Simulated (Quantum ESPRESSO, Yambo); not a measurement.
# A GW run on AlN (P6_3mc) in Yambo, with inputs changed

Aim: change inputs of a GW run on AlN (P6_3mc) and see what moves.

Program: Yambo 5.3.0. Level of theory: LDA and many-body steps on it, plane waves. Results are calculated unless marked as measured.

The database entry behind the starting cell differs from later determinations by our own check (inner coordinate u about 0.002 short), so it need not match the best structure at ambient conditions.

## 1. Set-up

It takes space group P6_3mc (No. 186, hexagonal). The conventional cell has a = 3.113 Å, b = 3.113 Å, c = 4.981 Å, α = 90.00°, β = 90.00°, γ = 120.00°. Al has 4 N at 1.89 Å nearest. Nearest to N lie 4 Al at 1.89 Å. Farther neighbours and most contacts between anions are not listed.

Coordinates:

```xyz
4
Lattice="3.1130 0.0000 0.0000 -1.5565 2.6959 0.0000 0.0000 0.0000 4.9810" Properties=species:S:1:pos:R:3 pbc="T T T"
Al    0.0000    1.7973    0.0000
Al    1.5565    0.8986    2.4905
N     0.0000    1.7973    1.8928
N     1.5565    0.8986    4.3833
```

The cell and positions come from the Crystallography Open Database and are kept as given unless a step says otherwise.

## 2. Base

This step: Yambo 5.3.0; G0W0 on LDA, plane waves, norm-conserving pseudopotentials.

G0W0 replaces the xc potential by the self-energy, built once from these orbitals. Only a window of levels is corrected, while the sums run over the empty bands that the input names.

gw1.in reads:

```
HF_and_locXC
gw0
dyson
ppa
em1d
rim_cut
RandQpts= 1000000
RandGvec= 1 RL
EXXRLvcs= 72 Ry
VXCRLvcs= 288 Ry
Chimod= "HARTREE"
% BndsRnXp
 1 | 63 |
%
NGsBlkXp= 8 Ry
% LongDrXp
 1 | 1 | 1 |
%
% GbndRnge
 1 | 63 |
%
DysSolver= "n"
ExtendOut
PPAPntXp= 27.21138 eV
% QPkrange
 1 | 1 | 7 | 10 |
%
```

On the command line:

```
> OMP_NUM_THREADS=1 mpirun -n 4 yambo -F gw1.in -J gw1 -C gw1 > gw1.log
```

The program printed:

```text
 Yambo, version 5.3.0

 [02] CORE Variables Setup
 =========================

  [... cell, symmetries and grids as in the set-up ...]

  [02.05] Energies & Occupations
  ==============================

  [X] === General ===
  [X] Electronic Temperature                        :  0.000000  0.000000 [eV K]
  [X] Bosonic    Temperature                        :  0.000000  0.000000 [eV K]
  [X] Finite Temperature mode                       : no
  [X] El. density                                   :  0.38275E+24 [cm-3]
  [X] Fermi Level                                   :  6.793734 [eV]

  [X] === Gaps and Widths ===
  [X] Conduction Band Min                           :  4.255056 [eV]
  [X] Valence Band Max                              :  0.000000 [eV]
  [X] Filled Bands                                  :   8
  [X] Empty Bands                                   :    9   63
  [X] Direct Gap                                    :  4.255056 [eV]
  [X] Direct Gap localized at k                     :  1
  [X] Indirect Gap                                  :  4.255056 [eV]
  [X] Indirect Gap between kpts                     :  1  1
  [X] Last valence band width                       :  2.397624 [eV]
  [X] 1st conduction band width                     :  3.070591 [eV]

 [03] Transferred momenta grid and indexing
 ==========================================

 IBZ Q-points                                      :  10
 BZ  Q-points                                      :   36

 K/Q-points units:
 rlu = crystal or reduced units; cc = cartesian coordinates; iku = interal k-units

 Q [ 1]         [rlu]:  0.000000  0.000000  0.000000
 Q [ 2]         [rlu]:  0.000000  0.000000  0.250000
 Q [ 3]         [rlu]:  0.000000  0.000000 -0.500000
 Q [ 4]         [rlu]: -0.40821E-19  0.33333       0.0000
 Q [ 5]         [rlu]: -0.40821E-19  0.33333      0.25000
 Q [ 6]         [rlu]: -0.40821E-19  0.33333     -0.50000
 Q [ 7]         [rlu]:  0.333333  0.333333  0.000000
 Q [ 8]         [rlu]:  0.333333  0.333333  0.250000
 Q [ 9]         [rlu]:  0.333333  0.333333 -0.500000
 Q [10]         [rlu]:  0.40821E-19 -0.33333      0.25000

 [04] Coloumb potential Random Integration (RIM)
 ===============================================

  [04.01] RIM initialization
  ==========================

  * Diagonal components only detected *

  8 x (sBL volume)        :  0.195400 [a.u.]
  sBZ random points       :  1000000
  Points outside the sBZ  :   7994252
  RL volume               :  0.879301 [a.u.]
  Integrated volume       :  0.879933 [a.u.]

  [04.02] RIM integrals
  =====================

  Gamma point sphere radius             :  0.105259 [a.u.]
  Points outside the sphere             :   811608
  [Int_sBZ(q=0) 1/q^2]*(Vol_sBZ)^(-1/3) =:  7.236165
                                 should be <:  7.795600

  Summary of Coulomb integrals for non-metallic bands |Q|[au] RIM/Bare

  Q [1] 0.100000E-4 0.928237 * Q [2] 0.166880 0.646012
  Q [3] 0.333760 0.872534 * Q [4] 0.411102 1.143679
  Q [10] 0.443682 1.087027 * Q [5] 0.443682 1.086663
  Q [6] 0.529529 1.022105 * Q [7] 0.712050 1.044470
  Q [8] 0.731344 1.037865 * Q [9] 0.786391 1.024498

 [05] Dipoles
 ============

  [05.01] Setup: observables and procedures
  =========================================

  [WARNING] [x,Vnl] slows the Dipoles computation. To neglect it rename the ns.kb_pp file

 [06] Dynamic Dielectric Matrix (PPA)
 ====================================

 [WR./gw1//ndb.pp]---------------------------------------------------------------
  Brillouin Zone Q/K grids (IBZ/BZ)                :   10   36   10   36
  RL vectors                                       :   3777 [WF]
  Coulomb cutoff potential                         : none
  Electronic Temperature                           :  0.000000 [K]
  Bosonic    Temperature                           :  0.000000 [K]
  PPA    diel. fun.  energies                      : Slater exchange(X)+Perdew & Wang(C)
  wavefunctions                                    : Slater exchange(X)+Perdew & Wang(C)
  Global Gauge                                     : length
  X matrix size                                    :  123
  X band range                                     :    1   63
  X e/h energy range                               : -1.000000 -1.000000 [eV]
  X Time ordering                                  : R
  X Hxc Kernel                                     : HARTREE
  X Drude frequency                                :  0.000000  0.000000
  X poles                                          :  100.0000 [o/o]
  RL vectors in the sum                            :   3777
  [r,Vnl] included                                 : yes
  Field direction                                  :  0.577350E-5  0.577350E-5  0.577350E-5
  BZ energy Double Grid                            : no
  BZ energy DbGd points                            : 0
  BZ Q point size factor                           : -1.000000
  X Optical Averaged directions                    : none

 [07] Local Exchange-Correlation + Non-Local Fock
 ================================================

 [VXC] Plane waves :  23187
 [EXS] Plane waves :  2875

 QP @ state[ 1 ] K range:  1  1
 QP @ state[ 1 ] b range:   7  10

 [xc] Functional : Slater exchange(X)+Perdew & Wang(C)
 [xc] LIBXC used to calculate xc functional
  PP Number of Atomic Species                      :  2
  NLCC RL compoments                               :  23187
  PP Number of Atomic Species                      :  2
  NLCC RL compoments                               :  23187

 [xc] E_xc :  -6.845897 [Ha]
      E_xc :  -13.69179 [Ry]

  Local XC kind (lXC) : Slater exchange(X)+Perdew & Wang(C)
  Non-Local XC kind (nlXC) : Hartree-Fock

  Corrections @ K [1] :  [eV]
 <7|nlXC|7> = -21.07146 -0.42286E-17 <7|lXC|7> = -16.82624  0.11801E-16
 <8|nlXC|8> = -20.81433 -0.35203E-16 <8|lXC|8> = -16.91651 -0.18882E-15
 <9|nlXC|9> = -7.959250 -0.24141E-17 <9|lXC|9> = -12.73370 -0.56644E-15
 <10|nlXC|10> = -5.672141 -0.20242E-17 <10|lXC|10> = -11.06980 -0.18881E-15

 [08] Dyson equation: Newton solver
 ==================================

  [08.01] G0W0 (W PPA)
  ====================

  [  GW  ] Bands range     :    1   63
  [GW/PPA] G damping       :  0.100000 [eV]

  QP @ state[ 1 ] K range:  1  1
  QP @ state[ 1 ] b range:   7  10

   Sc/G bands                                       :    1   63
   Sc/G damping                                     :  0.100000 ev
   Sc bands terminator                              : no
   Sx RL components                                 :  2875

   QP @ state[ 1 ] K range                          :  1  1
   QP @ state[ 1 ] b range                          :   7  10
   GF energies kind                                 : Slater exchange(X)+Perdew & Wang(C)
   GF WF`s kind                                     : Slater exchange(X)+Perdew & Wang(C)
   Xs energies kind                                 : Slater exchange(X)+Perdew & Wang(C)
   Xs WF`s kind                                     : Slater exchange(X)+Perdew & Wang(C)

 [11] Game Over & Game summary
```

Elapsed: 12 s, on 4 MPI ranks of Arm Neoverse V1, shared host; peak memory 1.2 GiB; 45 s of CPU time.

This step gave:

| Item | Value |
| --- | --- |
| G0W0 gap on the points computed | 5.659 eV |
| starting gap on the mesh | 4.255 eV |
| k of the valence top | 0, 0, 0 |
| k of the conduction bottom | 0, 0, 0 |
| least direct G0W0 gap on the computed points | 5.659 eV |
| Z at the valence top | 0.7967 |
| Z at the conduction bottom | 0.8209 |

The gap on the mesh goes from 4.26 eV to 5.66 eV, a correction of +1.40 eV.

## 3. No random integration

gw2.in reads:

```
HF_and_locXC
gw0
dyson
ppa
em1d
rim_cut
RandQpts= 0
RandGvec= 1 RL
EXXRLvcs= 72 Ry
VXCRLvcs= 288 Ry
Chimod= "HARTREE"
% BndsRnXp
 1 | 63 |
%
NGsBlkXp= 8 Ry
% LongDrXp
 1 | 1 | 1 |
%
% GbndRnge
 1 | 63 |
%
DysSolver= "n"
ExtendOut
PPAPntXp= 27.21138 eV
% QPkrange
 1 | 1 | 7 | 10 |
%
```

On the command line:

```
> OMP_NUM_THREADS=1 mpirun -n 4 yambo -F gw2.in -J gw2,gw1_W -C gw2 > gw2.log
```

The program printed:

```text
 Yambo, version 5.3.0

 [02] CORE Variables Setup
 =========================

  [... cell, symmetries and grids as in the set-up ...]

  [02.05] Energies & Occupations
  ==============================

  [X] === General ===
  [X] Electronic Temperature                        :  0.000000  0.000000 [eV K]
  [X] Bosonic    Temperature                        :  0.000000  0.000000 [eV K]
  [X] Finite Temperature mode                       : no
  [X] El. density                                   :  0.38275E+24 [cm-3]
  [X] Fermi Level                                   :  6.793734 [eV]

  [X] === Gaps and Widths ===
  [X] Conduction Band Min                           :  4.255056 [eV]
  [X] Valence Band Max                              :  0.000000 [eV]
  [X] Filled Bands                                  :   8
  [X] Empty Bands                                   :    9   63
  [X] Direct Gap                                    :  4.255056 [eV]
  [X] Direct Gap localized at k                     :  1
  [X] Indirect Gap                                  :  4.255056 [eV]
  [X] Indirect Gap between kpts                     :  1  1
  [X] Last valence band width                       :  2.397624 [eV]
  [X] 1st conduction band width                     :  3.070591 [eV]

 [03] Transferred momenta grid and indexing
 ==========================================

 IBZ Q-points                                      :  10
 BZ  Q-points                                      :   36

 K/Q-points units:
 rlu = crystal or reduced units; cc = cartesian coordinates; iku = interal k-units

 Q [ 1]         [rlu]:  0.000000  0.000000  0.000000
 Q [ 2]         [rlu]:  0.000000  0.000000  0.250000
 Q [ 3]         [rlu]:  0.000000  0.000000 -0.500000
[...]
Q [ 8]         [rlu]:  0.333333  0.333333  0.250000
 Q [ 9]         [rlu]:  0.333333  0.333333 -0.500000
 Q [10]         [rlu]:  0.40821E-19 -0.33333      0.25000

 [04] Dipoles
 ============

  [04.01] Setup: observables and procedures
  =========================================

 [05] Dynamic Dielectric Matrix (PPA)
 ====================================

   Sc/G bands                                       :    1   63
   Sc/G damping                                     :  0.100000 ev
   Sc bands terminator                              : no
   Sx RL components                                 :  2875

   QP @ state[ 1 ] K range                          :  1  1
   QP @ state[ 1 ] b range                          :   7  10
   GF energies kind                                 : Slater exchange(X)+Perdew & Wang(C)
   GF WF`s kind                                     : Slater exchange(X)+Perdew & Wang(C)
   Xs energies kind                                 : Slater exchange(X)+Perdew & Wang(C)
   Xs WF`s kind                                     : Slater exchange(X)+Perdew & Wang(C)

 [10] Game Over & Game summary
```

Run time: 3.1 s. Hardware: 4 MPI ranks; peak memory 1.1 GiB; 12 s of CPU time.

Numbers from this step:

```yaml
g0w0_gap_on_the_points_computed: 5.716 eV
starting_gap_on_the_mesh: 4.255 eV
k_of_the_valence_top: 0, 0, 0
k_of_the_conduction_bottom: 0, 0, 0
least_direct_g0w0_gap_on_the_computed_points: 5.716 eV
z_at_the_valence_top: 0.7905
z_at_the_conduction_bottom: 0.8135
```

## 4. Exchange cutoff

gw4.in reads:

```
HF_and_locXC
gw0
dyson
ppa
em1d
rim_cut
RandQpts= 1000000
RandGvec= 1 RL
EXXRLvcs= 7 Ry
VXCRLvcs= 288 Ry
Chimod= "HARTREE"
% BndsRnXp
 1 | 63 |
%
NGsBlkXp= 8 Ry
% LongDrXp
 1 | 1 | 1 |
%
% GbndRnge
 1 | 63 |
%
DysSolver= "n"
ExtendOut
PPAPntXp= 27.21138 eV
% QPkrange
 1 | 1 | 7 | 10 |
%
```

On the command line:

```
> OMP_NUM_THREADS=1 mpirun -n 4 yambo -F gw4.in -J gw4,gw1_W -C gw4 > gw4.log
```

The program printed:

```text
 Yambo, version 5.3.0

 [02] CORE Variables Setup
 =========================

  [... cell, symmetries and grids as in the set-up ...]

  [02.05] Energies & Occupations
  ==============================

  [X] === General ===
  [X] Electronic Temperature                        :  0.000000  0.000000 [eV K]
  [X] Bosonic    Temperature                        :  0.000000  0.000000 [eV K]
  [X] Finite Temperature mode                       : no
  [X] El. density                                   :  0.38275E+24 [cm-3]
  [X] Fermi Level                                   :  6.793734 [eV]

  [X] === Gaps and Widths ===
  [X] Conduction Band Min                           :  4.255056 [eV]
  [X] Valence Band Max                              :  0.000000 [eV]
  [X] Filled Bands                                  :   8
  [X] Empty Bands                                   :    9   63
  [X] Direct Gap                                    :  4.255056 [eV]
  [X] Direct Gap localized at k                     :  1
  [X] Indirect Gap                                  :  4.255056 [eV]
  [X] Indirect Gap between kpts                     :  1  1
  [X] Last valence band width                       :  2.397624 [eV]
  [X] 1st conduction band width                     :  3.070591 [eV]

 [03] Transferred momenta grid and indexing
 ==========================================

 IBZ Q-points                                      :  10
 BZ  Q-points                                      :   36

 K/Q-points units:
 rlu = crystal or reduced units; cc = cartesian coordinates; iku = interal k-units

 Q [ 1]         [rlu]:  0.000000  0.000000  0.000000
 Q [ 2]         [rlu]:  0.000000  0.000000  0.250000
 Q [ 3]         [rlu]:  0.000000  0.000000 -0.500000
[...]
Q [ 8]         [rlu]:  0.333333  0.333333  0.250000
 Q [ 9]         [rlu]:  0.333333  0.333333 -0.500000
 Q [10]         [rlu]:  0.40821E-19 -0.33333      0.25000

 [04] Coloumb potential Random Integration (RIM)
 ===============================================

 Summary of Coulomb integrals for non-metallic bands |Q|[au] RIM/Bare

 Q [1] 0.100000E-4 0.928237 * Q [2] 0.166880 0.646012
 Q [3] 0.333760 0.872534 * Q [4] 0.411102 1.143679
 Q [10] 0.443682 1.087027 * Q [5] 0.443682 1.086663
 Q [6] 0.529529 1.022105 * Q [7] 0.712050 1.044470
 Q [8] 0.731344 1.037865 * Q [9] 0.786391 1.024498

 [05] Dipoles
 ============

  [05.01] Setup: observables and procedures
  =========================================

 [06] Dynamic Dielectric Matrix (PPA)
 ====================================

   Sc/G bands                                       :    1   63
   Sc/G damping                                     :  0.100000 ev
   Sc bands terminator                              : no
   Sx RL components                                 :   99

   QP @ state[ 1 ] K range                          :  1  1
   QP @ state[ 1 ] b range                          :   7  10
   GF energies kind                                 : Slater exchange(X)+Perdew & Wang(C)
   GF WF`s kind                                     : Slater exchange(X)+Perdew & Wang(C)
   Xs energies kind                                 : Slater exchange(X)+Perdew & Wang(C)
   Xs WF`s kind                                     : Slater exchange(X)+Perdew & Wang(C)

 [11] Game Over & Game summary
```

Wall time 3.1 s (4 MPI ranks); peak memory 1.1 GiB; 12 s of CPU time.

This step gave:

- G0W0 gap on the points computed: 5.267 eV
- starting gap on the mesh: 4.255 eV
- k of the valence top: 0, 0, 0
- k of the conduction bottom: 0, 0, 0
- least direct G0W0 gap on the computed points: 5.267 eV
- Z at the valence top: 0.7967
- Z at the conduction bottom: 0.8209

## 5. Fewer bands in the self-energy

gw5.in reads:

```
HF_and_locXC
gw0
dyson
ppa
em1d
rim_cut
RandQpts= 1000000
RandGvec= 1 RL
EXXRLvcs= 72 Ry
VXCRLvcs= 288 Ry
Chimod= "HARTREE"
% BndsRnXp
 1 | 63 |
%
NGsBlkXp= 8 Ry
% LongDrXp
 1 | 1 | 1 |
%
% GbndRnge
 1 | 12 |
%
DysSolver= "n"
ExtendOut
PPAPntXp= 27.21138 eV
% QPkrange
 1 | 1 | 7 | 10 |
%
```

On the command line:

```
> OMP_NUM_THREADS=1 mpirun -n 4 yambo -F gw5.in -J gw5,gw1_W -C gw5 > gw5.log
```

The program printed:

```text
 Yambo, version 5.3.0

 [02] CORE Variables Setup
 =========================

  [... cell, symmetries and grids as in the set-up ...]

  [02.05] Energies & Occupations
  ==============================

  [X] === General ===
  [X] Electronic Temperature                        :  0.000000  0.000000 [eV K]
  [X] Bosonic    Temperature                        :  0.000000  0.000000 [eV K]
  [X] Finite Temperature mode                       : no
  [X] El. density                                   :  0.38275E+24 [cm-3]
  [X] Fermi Level                                   :  6.793734 [eV]

  [X] === Gaps and Widths ===
  [X] Conduction Band Min                           :  4.255056 [eV]
  [X] Valence Band Max                              :  0.000000 [eV]
  [X] Filled Bands                                  :   8
  [X] Empty Bands                                   :    9   63
  [X] Direct Gap                                    :  4.255056 [eV]
  [X] Direct Gap localized at k                     :  1
  [X] Indirect Gap                                  :  4.255056 [eV]
  [X] Indirect Gap between kpts                     :  1  1
  [X] Last valence band width                       :  2.397624 [eV]
  [X] 1st conduction band width                     :  3.070591 [eV]

 [03] Transferred momenta grid and indexing
 ==========================================

 IBZ Q-points                                      :  10
 BZ  Q-points                                      :   36

 K/Q-points units:
 rlu = crystal or reduced units; cc = cartesian coordinates; iku = interal k-units

 Q [ 1]         [rlu]:  0.000000  0.000000  0.000000
 Q [ 2]         [rlu]:  0.000000  0.000000  0.250000
 Q [ 3]         [rlu]:  0.000000  0.000000 -0.500000
[...]
Q [ 8]         [rlu]:  0.333333  0.333333  0.250000
 Q [ 9]         [rlu]:  0.333333  0.333333 -0.500000
 Q [10]         [rlu]:  0.40821E-19 -0.33333      0.25000

 [04] Coloumb potential Random Integration (RIM)
 ===============================================

 Summary of Coulomb integrals for non-metallic bands |Q|[au] RIM/Bare

 Q [1] 0.100000E-4 0.928237 * Q [2] 0.166880 0.646012
 Q [3] 0.333760 0.872534 * Q [4] 0.411102 1.143679
 Q [10] 0.443682 1.087027 * Q [5] 0.443682 1.086663
 Q [6] 0.529529 1.022105 * Q [7] 0.712050 1.044470
 Q [8] 0.731344 1.037865 * Q [9] 0.786391 1.024498

 [05] Dipoles
 ============

  [05.01] Setup: observables and procedures
  =========================================

 [06] Dynamic Dielectric Matrix (PPA)
 ====================================

   Sc/G bands                                       :   1  12
   Sc/G damping                                     :  0.100000 ev
   Sc bands terminator                              : no
   Sx RL components                                 :  2875

   QP @ state[ 1 ] K range                          :  1  1
   QP @ state[ 1 ] b range                          :   7  10
   GF energies kind                                 : Slater exchange(X)+Perdew & Wang(C)
   GF WF`s kind                                     : Slater exchange(X)+Perdew & Wang(C)
   Xs energies kind                                 : Slater exchange(X)+Perdew & Wang(C)
   Xs WF`s kind                                     : Slater exchange(X)+Perdew & Wang(C)

 [11] Game Over & Game summary
```

Run time: 1.8 s. Hardware: 4 MPI ranks; peak memory 0.3 GiB; 7 s of CPU time.

This step gave:

```
G0W0 gap on the points computed              : 5.717 eV
starting gap on the mesh                     : 4.255 eV
k of the valence top                         : 0, 0, 0
k of the conduction bottom                   : 0, 0, 0
least direct G0W0 gap on the computed points : 5.717 eV
Z at the valence top                         : 0.8165
Z at the conduction bottom                   : 0.8467
```

(Continued in part 2 of 2.)

[Paths, hosts, dates, memory and timing lines, banners, echoed tables and standing remarks are left out of the program output.]

[Logs are printed without paths, hosts, clocks, repeated set-up lines and the standing remarks that a program may print on its own settings, such as how far it seeks lower states.]

[Runs of the session that timed out or met a known fault of the program may be left out.]

[Hosts, paths, dates, database ids (printed as entryN), source tags and the programs' standing remarks are cut or masked in the printed files.]

[This study's Quantum ESPRESSO runs used version 7.5.]
